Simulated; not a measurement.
# Angle-resolved view of monolayer VO2F

How far below the vacuum do the levels of monolayer VO2F lie, and where along the normal do they sit?

Program: an electronic-structure code. Level of theory: DFT, r2SCAN+U, plane-wave PAW, default files, scalar-relativistic, in the first sound run; inputs show where later runs differ. Results are calculated unless marked as measured.

## Step 1: Set-up

Symmetry: Cm, No. 8, monoclinic system. The conventional cell has a = 10.767 Å, b = 3.188 Å, c = 4.241 Å, α = 90.00°, β = 110.37°, γ = 90.00°. V has 3 O at 1.62 to 1.81 Å and 1 F at 1.76 Å nearest. Nearest to F lie 1 V at 1.76 Å. O has 2 V at 1.81 Å nearest. Nearest to O lie 1 V at 1.62 Å. Farther neighbours and most contacts between anions are not listed.

## Step 2: The crystal that the slab is cut from

The crystal itself, as given and without relaxation, is the reference for what the surface changes.

Contents of input.yaml:

```yaml
crystal:
  lattice:
    - [5.383408, -1.594244, 0.0]
    - [5.383408, 1.594244, 0.0]
    - [-1.476561, 0.0, 3.975826]
  atoms:
    - { symbol: V, position: [0.013001, 0.013001, 0.030661], spin: 2.0 }
    - { symbol: F, position: [0.842663, 0.842663, 0.786225] }
    - { symbol: O, position: [0.585716, 0.585716, 0.98895] }
    - { symbol: O, position: [0.011883, 0.011883, 0.411973] }
magnetization:
  spin_polarized: true
kpoints:
  mp_grid: { grid: [10, 10, 8] }
scf:
  occupations: { method: fermi_dirac, width: 0.02 }
  n_extra_bands: 12
hamiltonian:
  xc: r2scan
  pseudopotentials: { kind: paw }
  hubbard: [{ species: V, l: d, u_eff: 1.6 }]
output:
  forces: true
  stress: true
  efg: { contact_densities: true }
  dos:
    projected: true
    de: 0.05
    e_range: [-30, 12]
    nscf_kmesh: { grid: [14, 14, 10] }
```

Started as:

```
$ dft run input.yaml --threads 2 --pin off --max-ram 4096MiB --backend cpu --events-out ev --progress --plain --runs-dir out
```

Numbers of over 12 decimals in the logs are rounded to 6 here.

The program printed:

```text
V: projections on atomic orbitals take those of the free atom [Ne] 3s2 3p6 3d3 4s2, of charge +0.00 (hamiltonian.pseudopotentials.projection_atoms); the dataset's partial waves leave at most 5.8e-7 of an orbital's norm unspanned inside its sphere
F: projections on atomic orbitals take those of the free atom [He] 2s2 2p5, of charge +0.00 (hamiltonian.pseudopotentials.projection_atoms); the dataset's partial waves leave at most 1.6e-8 of an orbital's norm unspanned inside its sphere
O: projections on atomic orbitals take those of the free atom [He] 2s2 2p4, of charge +0.00 (hamiltonian.pseudopotentials.projection_atoms); the dataset's partial waves leave at most 1.9e-8 of an orbital's norm unspanned inside its sphere
scf.n_extra_bands = 12 over 16 filled bands (N_el = 32.0): the run solves 28 bands
Engine: dft, x86_64-unknown-linux-gnu
Pseudopotentials: kind: paw
Pseudopotential: V, paw, valence charge 13, recommended cutoff 500 eV (meta_gga), V.paw
Pseudopotential: F, paw, valence charge 7, recommended cutoff 500 eV (meta_gga), F.paw
Pseudopotential: O, paw, valence charge 6, recommended cutoff 500 eV (meta_gga), O.paw
Functional definition: r2SCAN
  parameter k0 = 0.174
  parameter k1 = 0.065
  parameter a1 = 4.9479
  exchange = r2scan_x(k0 = k0, k1 = k1, a1 = a1)
  correlation = r2scan_c
Crystal: 4 atoms, lattice volume = 68.245 Å³
Basis set: ecut = 500 eV, 1741 PW (Γ), exchange–correlation on 180×180×128 points (64 copies of the dense FFT grid, shifted against one another)
Bands: 28, of which v1, the nominal top of the filled ones, is band 16 counted from 1 (15 counted from 0)
Symmetry: 2 space group operations
Space group: Cm (ITA 8), of the structure as read, at distance tolerance 4.1e-5 Å
Magnetic group: BNS 8.32 (UNI 39), of the structure as read, at distance tolerance 4.1e-5 Å
k-points: 227 of 800 (time reversal used)
Non-local potential: V, projectors of the file, l = 0: 3, l = 1: 2, l = 2: 3, l = 3: 1
Non-local potential: F, projectors of the file, l = 0: 2, l = 1: 2, l = 2: 1
Non-local potential: O, projectors of the file, l = 0: 2, l = 1: 2, l = 2: 1
PAW form: soft (Blöchl's): semilocal exchange-correlation on the pseudo side does not see the compensation charge
PAW frozen core: V, regenerated for the run's functional (the file was generated under x = pbe(κ = 0.804, μ = 0.219515), c = pbe(β = 0.066725))
PAW frozen core: F, regenerated for the run's functional (the file was generated under x = pbe(κ = 0.804, μ = 0.219515), c = pbe(β = 0.066725))
PAW frozen core: O, regenerated for the run's functional (the file was generated under x = pbe(κ = 0.804, μ = 0.219515), c = pbe(β = 0.066725))
PAW one-centre angular grid: V, 590 points (default); XC on 160 Gauss nodes
PAW one-centre angular grid: F, 302 points (default); XC on 160 Gauss nodes
PAW one-centre angular grid: O, 302 points (default); XC on 160 Gauss nodes
Initial density: superposition of atomic densities (chi_scale 0.1, normalization cell, long waves kept (reshape's long-wave potential 0.23 eV rms))
Starting moments: Σ|m| = 2 μB on 1 of 4 sites
Initial wavefunctions: pseudopotential atomic-orbital guess
Functional: x = r2scan, c = r2scan; τ floored in thin density (d = 2e-4 eV/Å³)
SCF iter   1: F=—  HF=-4873.585493 eV  |F-HF|=—  |Δ(HF+E_count)|=         —  Δρ=2.23e-1 (↑2.23e-1 ↓1.87e-1)  dr2=1.61e2  dr2_τ=1.35e0  dr2_m=4.73e-1  M=1.252 μB ∫|m|=2.440 μB  β_m=0.30  ethr=3.10e-3  ⟨swp⟩=6.5  Hψ=60523  notcnv=0  defer=57
preconditioner: auto → none  [metal: Δε(μ)=0.001 eV  Ē_g=17.298 eV  σ=0.020 eV  W_gap=0.01  n_scr=12 (ndim 8)  ℏωp=22.0 eV  f_vac=0.223  D(μ)=5.05/eV (n_scr^D=58)  sad-step TF]
SCF iter   2: F=—  HF=-4866.524605 eV  |F-HF|=—  |Δ(HF+E_count)|=    7.06e0  Δρ=1.36e-1 (↑1.36e-1 ↓7.51e-2)  dr2=1.82e1  dr2_τ=1.02e0  dr2_m=2.36e0  M=0.000 μB ∫|m|=0.722 μB  β_m=0.30  ethr=3.10e-3  ⟨swp⟩=4.0  Hψ=35598  notcnv=0  defer=2733  κ⁻¹=1.0e0(r=1)
SCF iter   3: F=—  HF=-4864.733758 eV  |F-HF|=—  |Δ(HF+E_count)|=    1.79e0  Δρ=6.89e-2 (↑6.89e-2 ↓5.97e-2)  dr2=6.37e0  dr2_τ=2.16e-1  dr2_m=7.45e-1  M=0.000 μB ∫|m|=1.278 μB  β_m=0.30  ethr=3.10e-3  ⟨swp⟩=3.0  Hψ=28361  notcnv=0  defer=2963  κ⁻¹=9.3e-2(r=2)
SCF iter   4: F=—  HF=-4864.315300 eV  |F-HF|=—  |Δ(HF+E_count)|=   4.18e-1  Δρ=6.10e-2 (↑6.10e-2 ↓2.77e-2)  dr2=2.71e0  dr2_τ=8.20e-2  dr2_m=6.34e-1  M=0.000 μB ∫|m|=0.827 μB  β_m=0.30  ethr=3.10e-3  ⟨swp⟩=2.1  Hψ=23066  notcnv=0  defer=2872  κ⁻¹=3.8e-3(r=3)
SCF iter   5: F=—  HF=-4864.123625 eV  |F-HF|=—  |Δ(HF+E_count)|=   1.92e-1  Δρ=3.06e-2 (↑3.06e-2 ↓1.90e-2)  dr2=3.19e-1  dr2_τ=1.58e-2  dr2_m=2.99e-1  M=0.000 μB ∫|m|=0.846 μB  β_m=0.30  ethr=3.10e-3  ⟨swp⟩=2.0  Hψ=24330  notcnv=0  defer=2910  κ⁻¹=7.7e-4(r=4)
SCF iter   6: F=—  HF=-4864.174254 eV  |F-HF|=—  |Δ(HF+E_count)|=   5.06e-2  Δρ=2.07e-2 (↑2.07e-2 ↓1.54e-2)  dr2=8.53e-2  dr2_τ=5.51e-3  dr2_m=1.78e-1  M=0.000 μB ∫|m|=0.765 μB  β_m=0.30  ethr=9.97e-4  ⟨swp⟩=2.5  Hψ=15400  notcnv=0  defer=2910  κ⁻¹=7.4e-5(r=5)
SCF iter   7: F=—  HF=-4864.219500 eV  |F-HF|=—  |Δ(HF+E_count)|=   4.52e-2  Δρ=1.52e-2 (↑1.52e-2 ↓1.21e-2)  dr2=2.18e-2  dr2_τ=2.83e-3  dr2_m=1.12e-1  M=0.000 μB ∫|m|=0.687 μB  β_m=0.30  ethr=2.66e-4  ⟨swp⟩=2.2  Hψ=18570  notcnv=0  defer=2965  κ⁻¹=8.2e-6(r=6)
SCF iter   8: F=—  HF=-4864.244873 eV  |F-HF|=—  |Δ(HF+E_count)|=   2.54e-2  Δρ=1.14e-2 (↑9.63e-3 ↓1.14e-2)  dr2=3.22e-3  dr2_τ=1.63e-3  dr2_m=6.91e-2  M=0.000 μB ∫|m|=0.630 μB  β_m=0.30  ethr=6.80e-5  ⟨swp⟩=2.5  Hψ=17208  notcnv=0  defer=2972
Mixer restart at iter 8: flushing history
spin-set hold released at iteration 8 (site moments contracting): the magnetisation degrees of freedom join the quasi-Newton model from the next iteration; the mixer history was flushed
SCF iter   9: F=—  HF=-4864.260828 eV  |F-HF|=—  |Δ(HF+E_count)|=   1.60e-2  Δρ=1.01e-2 (↑1.01e-2 ↓7.76e-3)  dr2=6.57e-3  dr2_τ=1.19e-3  dr2_m=4.96e-2  M=0.000 μB ∫|m|=0.560 μB  β_m=0.30  ethr=1.01e-5  ⟨swp⟩=2.1  Hψ=15806  notcnv=0  defer=2972  κ⁻¹=1.0e0(r=1)
[...]
SCF iter  22: F=-4864.307236 eV  HF=-4864.307236 eV  |F-HF|=4.35e-9  |Δ(HF+E_count)|=   7.85e-9  Δρ=3.23e-6 (↑3.10e-6 ↓3.23e-6)  dr2=1.28e-9  dr2_τ=2.24e-10  dr2_m=5.67e-9  M=0.000 μB ∫|m|=0.000 μB  β_m=0.30  ethr=2.74e-11  ⟨swp⟩=1.7  Hψ=31329  notcnv=0  κ⁻¹=3.3e-5(r=8)
iter 23 did not close the SCF: its close was put off for a magnetic moment that had not settled (scf_convergence_deferred on its scf_iter line)
SCF iter  23: F=-4864.307236 eV  HF=-4864.307236 eV  |F-HF|=1.95e-9  |Δ(HF+E_count)|=   4.39e-9  Δρ=2.35e-6 (↑2.35e-6 ↓1.87e-6)  dr2=3.91e-10  dr2_τ=1.17e-10  dr2_m=2.65e-9  M=0.000 μB ∫|m|=0.000 μB  β_m=0.30  ethr=3.99e-12  ⟨swp⟩=1.2  Hψ=31348  notcnv=0  κ⁻¹=3.4e-5(r=8)
iter 24 did not close the SCF: its close was put off for a magnetic moment that had not settled (scf_convergence_deferred on its scf_iter line)
SCF iter  24: F=-4864.307236 eV  HF=-4864.307236 eV  |F-HF|=4.55e-10  |Δ(HF+E_count)|=   2.83e-9  Δρ=1.09e-6 (↑1.09e-6 ↓1.04e-6)  dr2=9.89e-11  dr2_τ=2.73e-11  dr2_m=6.72e-10  M=0.000 μB ∫|m|=0.000 μB  β_m=0.30  ethr=1.22e-12  ⟨swp⟩=1.3  Hψ=33335  notcnv=0  κ⁻¹=1.3e-5(r=8)
iter 25 did not close the SCF: its close was put off for a magnetic moment that had not settled (scf_convergence_deferred on its scf_iter line)
SCF iter  25: F=-4864.307236 eV  HF=-4864.307236 eV  |F-HF|=1.56e-10  |Δ(HF+E_count)|=  5.31e-10  Δρ=4.90e-7 (↑4.83e-7 ↓4.90e-7)  dr2=2.90e-11  dr2_τ=3.69e-12  dr2_m=1.39e-10  M=0.000 μB ∫|m|=0.000 μB  β_m=0.30  ethr=1.00e-12  ⟨swp⟩=1.1  Hψ=32000  notcnv=0  κ⁻¹=8.2e-6(r=8)
iter 26 did not close the SCF: its close was put off for a magnetic moment that had not settled (scf_convergence_deferred on its scf_iter line)
SCF iter  26: F=-4864.307236 eV  HF=-4864.307236 eV  |F-HF|=7.82e-11  |Δ(HF+E_count)|=  1.51e-10  Δρ=2.99e-7 (↑2.99e-7 ↓2.82e-7)  dr2=7.27e-12  dr2_τ=1.62e-12  dr2_m=4.94e-11  M=0.000 μB ∫|m|=0.000 μB  β_m=0.30  ethr=1.00e-12  ⟨swp⟩=1.0  Hψ=26964  notcnv=0  κ⁻¹=2.5e-5(r=8)
SCF iter  27: F=-4864.307236 eV  HF=-4864.307236 eV  |F-HF|=3.73e-11  |Δ(HF+E_count)|=  5.82e-11  Δρ=2.16e-7 (↑2.16e-7 ↓2.16e-7)  dr2=2.12e-12  dr2_τ=9.61e-13  dr2_m=2.85e-11  M=0.000 μB ∫|m|=0.000 μB  ethr=1.00e-12  ⟨swp⟩=1.0  Hψ=24243  notcnv=0
SCF 1 converged in 27 iterations: F = -4864.307236 eV  dr2 = 2.12e-12
  greatest PAW one-centre occupation: 1.000 electrons in one spin orbital (limit 2), on the V atom at site 0 (counted from 0), in its partial waves of l = 0
WARN: the starting moments were not kept: the SCF closed with an absolute magnetisation of 8.3e-6 μB, where they sum to 2 μB in size (1 site). That is at most 0.1 of that sum. Measured as dr2_m measures the in/out step, that magnetisation stands 3.6e-11 eV from none, at or under the dr2_threshold of 1.0e-7 eV: it is no larger than a step whose dr2_m would equal this threshold. The system may hold no moment; this SCF  [...]
this state was not tested for a lower state beside it, because the mixer in use, unlike msr1, does not test its closes by its own steps (another_mixer; see scf.mixing.algorithm and scf.lower_state_search)
NSCF: frozen V_eff on 534 k-points
SCF converged after 27 iterations
Magnetization: 0.0000 μB (16.0000 up, 16.0000 down)
Absolute magnetization: 0.0000 μB (∫|ρ↑−ρ↓|, with the PAW one-centre terms)
Spin contamination: 0.0000 ħ² per cell (⟨S²⟩ above its minimum at these occupations)
Per-site moments (μB) at R_I (Å): [(5.177304956010422e-7, 0.668842), (6.604490521642922e-7, 0.727967), (8.208824247996416e-7, 0.747330), (-3.025317467764467e-6, 0.668842)]
Free energy (F): -4864.307236 eV
Harris-Foulkes:  -4864.307236 eV  (|F-HF|=3.73e-11)
Internal energy: -4864.307236 eV  (E = F + TS)
E sigma→0 (E₀):  -4864.307236 eV
Fermi energy:    1.533098 eV
--- Per-component energies (eV) ---
  E_band       = -525.316127
  E_kinetic    = 887.901778
  E_local      = -3841.384583  (includes V_loc(G=0)·N_el)
  E_nonlocal   = 114.798468
  E_hartree    = 1562.511424
  E_xc         = -349.625873
  E_vxc        = -509.200308  (∫ρ·V_xc dr)
  E_hubbard    = 1.705060  (on-site DFT+U / exact-exchange correction)
  E_vhub       = 0.906208  (the Hubbard potential's part of the band-sum identity)
  E_paw        = -1638.561005  (= ΣΔE_a)
  E_vpaw       = -339.090588  (= ΣTr[D̂ρ^β])
  E_aug_tail   = 0.003092  (compensation charges beyond the density's cutoff)
  E_vtau       = 35.726922  (kinetic-family band-sum trace: ∫τ·v_τ [+ j·A + Jᵃ·Aᵃ] dr)
  E_ewald      = -1601.294543
  E_core_change = -0.361054  (= ΣΔE_core)
  E_smearing   = -0.000000  (= −TS)
  E_closure    = -0.000000  (closes the sum)
  Σ components = -4864.307236   (vs F -4864.307236, Δ=0.00e0)
--- Forces (eV/Å), atoms counted from 1 ---
  atom   1  V     -0.72740238    -0.00000000     1.07956055
  atom   2  F      0.89064684    -0.00000000     0.53717276
  atom   3  O     -0.82000476    -0.00000000     0.16482882
  atom   4  O      0.65676111     0.00000000    -1.78155482
  max |Σ_I F_I| component: 7.31e-6 eV/Å
--- Stress (GPa, compression-positive) ---
       -5.913302      -0.000000       0.811117
       -0.000000      -6.210834       0.000000
        0.811149       0.000000      -8.468263
  P = ⅓ Tr σ = -6.8641 GPa (-68.641 kbar)
--- PAW observables at the nuclei: V_zz in 10²¹ V/m², potentials from the cell's mean, atoms counted from 1 ---
  atom   1  V  V_zz =    +5.181065   η = 0.0964   by run symmetry: allowed
            electrostatic potential = -2679.840855 V   contact ρ = 65948.154576 e/Å³   contact ρ_s (e/Å³): all electrons +0.000007, valence +0.000008
  atom   2  F  V_zz =    +8.915682   η = 0.6234   by run symmetry: allowed
            electrostatic potential = -733.056231 V   contact ρ = 3122.430937 e/Å³   contact ρ_s (e/Å³): all electrons +0.000003, valence +0.000005
  atom   3  O  V_zz =    -5.423827   η = 0.6618   by run symmetry: allowed
            electrostatic potential = -616.207134 V   contact ρ = 2154.045857 e/Å³   contact ρ_s (e/Å³): all electrons -0.000000, valence +0.000002
  atom   4  O  V_zz =    -0.308052   η = 0.5100   by run symmetry: allowed
            electrostatic potential = -616.321959 V   contact ρ = 2156.969798 e/Å³   contact ρ_s (e/Å³): all electrons -0.000030, valence -0.000037
--- Band table (eV; the first three rows and the last of 454) ---
  k-point 0 ↑: bands = [... 12 lower, -1.9983, -1.4979, -0.8779, -0.8127, 3.2583, 3.7740, 5.2766, 5.8364, ... 8 higher]
  k-point 1 ↑: bands = [... 12 lower, -2.2168, -1.3415, -0.8786, -0.6709, 3.3108, 3.8041, 5.2989, 5.9395, ... 8 higher]
  k-point 2 ↑: bands = [... 12 lower, -2.2424, -1.2351, -0.8806, -0.4181, 3.4388, 3.8739, 5.3550, 5.9814, ... 8 higher]
  k-point 226 ↓: bands = [... 12 lower, -2.2943, -1.2452, -0.8763, -0.1787, 3.6248, 4.0103, 5.3005, 5.9479, ... 8 higher]
Occupation matrices written to <dir>
```

Elapsed: 2.7 min, on 2 threads of Intel Xeon 6975P-C (Granite Rapids), shared host; peak memory 2 GiB.

Reading the cycles: dr2 is the Hartree energy of the density residual (eV), the measure of convergence; HF is the Harris–Foulkes estimate of the energy, which meets the free energy F at convergence.

This step gave:

- free energy: -4864.3072 eV
- Fermi energy: 1.533 eV
- symmetry operations: 2
- pressure: -6.864 GPa
- gap on the k-mesh: 2.723 eV
- zero of energy: valence-band maximum
- share of occupied states in no projected shell: 0.0042 of the occupied states in the window

The DOS has structure finer than the step of the table below, so its rows give means over 1 eV, whole bins alone (the curve runs from -24.1 to 13.3 eV). Peaks (eV: height): total -22.6: 20, -16.7: 14.7, -3.9: 16.0, -1.1: 7.88; O 2p -4.0: 4.57, -2.2: 2.62, -1.6: 3.52, -1.1: 5.34; F 2p -3.9: 7.87, -3.1: 3.18, -2.4: 2.52, -1.1: 1.47; V 3d -3.9: 3.64, 3.4: 3.74, 3.6: 3.73, 5.1: 3.09; V 4p* -16.7: 0.285, 11.2: 0.947, 13.1: 1.71.

* holds the states left over by the projection beside any projected weight of its own. DOS against E, zero at the valence-band maximum; means over each step; 7 of 8 lines; values in states/eV/cell:

```
E (eV)  total     O 2p     F 2p     V 3d    V 4p*     O 2s     V 4s
   -23   2.00  0.00155  0.00709   0.0491   0.0202   3.3e-4   0.0520
   -22      0        0        0        0        0        0        0
   -21      0        0        0        0        0        0        0
   -20      0        0        0        0        0        0        0
   -19      0        0        0        0        0        0        0
   -18  0.814  0.00530   2.1e-4   0.0388  0.00554    0.671   0.0892
   -17   3.19   0.0150  0.00100    0.209   0.0582     2.80   0.0925
   -16      0        0        0        0        0        0        0
   -15      0        0        0        0        0        0        0
   -14      0        0        0        0        0        0        0
   -13      0        0        0        0        0        0        0
   -12      0        0        0        0        0        0        0
   -11      0        0        0        0        0        0        0
   -10      0        0        0        0        0        0        0
    -9      0        0        0        0        0        0        0
    -8      0        0        0        0        0        0        0
    -7      0        0        0        0        0        0        0
    -6      0        0        0        0        0        0        0
    -5      0        0        0        0        0        0        0
    -4   5.05     1.63     2.06     1.20   0.0438   0.0163   0.0593
    -3   4.77     1.80     2.03    0.846   0.0419   0.0336   0.0157
    -2   3.33     2.06    0.753    0.403   0.0455   0.0575   0.0122
    -1   3.75     2.80    0.556    0.338   0.0376   0.0163  0.00328
     0   1.09    0.980   0.0371   0.0564  0.00824  0.00788  0.00156
     1      0        0        0        0        0        0        0
     2      0        0        0        0        0        0        0
     3   2.71    0.424    0.165     2.03   0.0523   0.0349  0.00218
     4   2.42    0.609   0.0931     1.62   0.0676   0.0224  0.00677
     5   2.87    0.681    0.197     1.84   0.0721   0.0380   0.0139
     6   1.59    0.527   0.0233    0.919   0.0522   0.0438   0.0175
     7  0.429    0.143  0.00721    0.231   0.0149   0.0132   0.0177
     8  0.220  0.00728  0.00113  0.00384   0.0296   0.0277    0.146
     9  0.463   0.0184  0.00252  0.00758    0.141   0.0359    0.252
    10  0.711   0.0234  0.00276   0.0106    0.346   0.0313    0.291
    11   1.02   0.0207  0.00274   0.0106    0.686   0.0242    0.270
    12  0.827   0.0109  0.00207  0.00838    0.651   0.0132    0.139
```

The spectra weight each projected shell by its atomic cross section (Dirac–Hartree–Slater) and angular factor, for linear light with the analyser at 30° from the polarisation. Broadening, on top of any smearing of the DOS itself: a Gaussian of 0.3 eV and a Lorentzian of 0.2 eV plus 0.05 times the binding energy (full widths), Fermi edge at 300 K. Curves are cut 10 eV under the photon energy, above any shell that the free atom's threshold puts out of reach, or at the lower edge of the window: 11.2 eV at 21.2 eV, 24.1 eV at 60 eV, 24.1 eV at 150 eV, 24.1 eV at 1486.7 eV and 24.1 eV at 5950 eV. Dipole terms alone, which is rough above 3 keV; no background, satellites or final-state effects.

Share of each shell in the spectrum's area (%), by photon energy:

```
shell  21.2 eV  60 eV  150 eV  1486.7 eV  5950 eV
 V 4s      0.0    0.1     0.1        1.1      2.9
 V 3d     10.1   15.8    18.1        4.0      0.6
 F 2s      0.0    3.9    10.9       36.8     43.1
 F 2p     23.8   29.2    25.5        5.9      1.5
 O 2s      0.0    8.7    18.3       47.1     50.7
 O 2p     66.0   42.3    27.0        4.8      1.1
```

Cross sections used, in Mb an electron:

```
shell  21.2 eV  60 eV  150 eV  1486.7 eV  5950 eV
 V 4s    0.075  0.045   0.013     2.5e-4   1.2e-5
 V 3d      2.0    1.3    0.22     1.4e-4   4.7e-7
 F 2s        -   0.35    0.17     0.0014   3.0e-5
 F 2p      2.0    1.1    0.16     1.3e-4   6.9e-7
 O 2s        -   0.41    0.15     9.4e-4   1.8e-5
 O 2p      2.7   0.89   0.098     6.3e-5   3.1e-7
```

The starting moments died away, so the state found is non-magnetic.

(Continued in part 2 of 6.)

[Logs are printed without paths, hosts, clocks, repeated set-up lines and the standing remarks that a program may print on its own settings, such as how far it seeks lower states.]

[Hosts, paths, dates, database ids (printed as entryN), source tags and the programs' standing remarks are cut or masked in the printed files.]

[Maps of the electrostatic potential energy from the program leave out the sawtooth potential of an applied field or a dipole correction, so their vacuum need not be flat; work functions include it.]
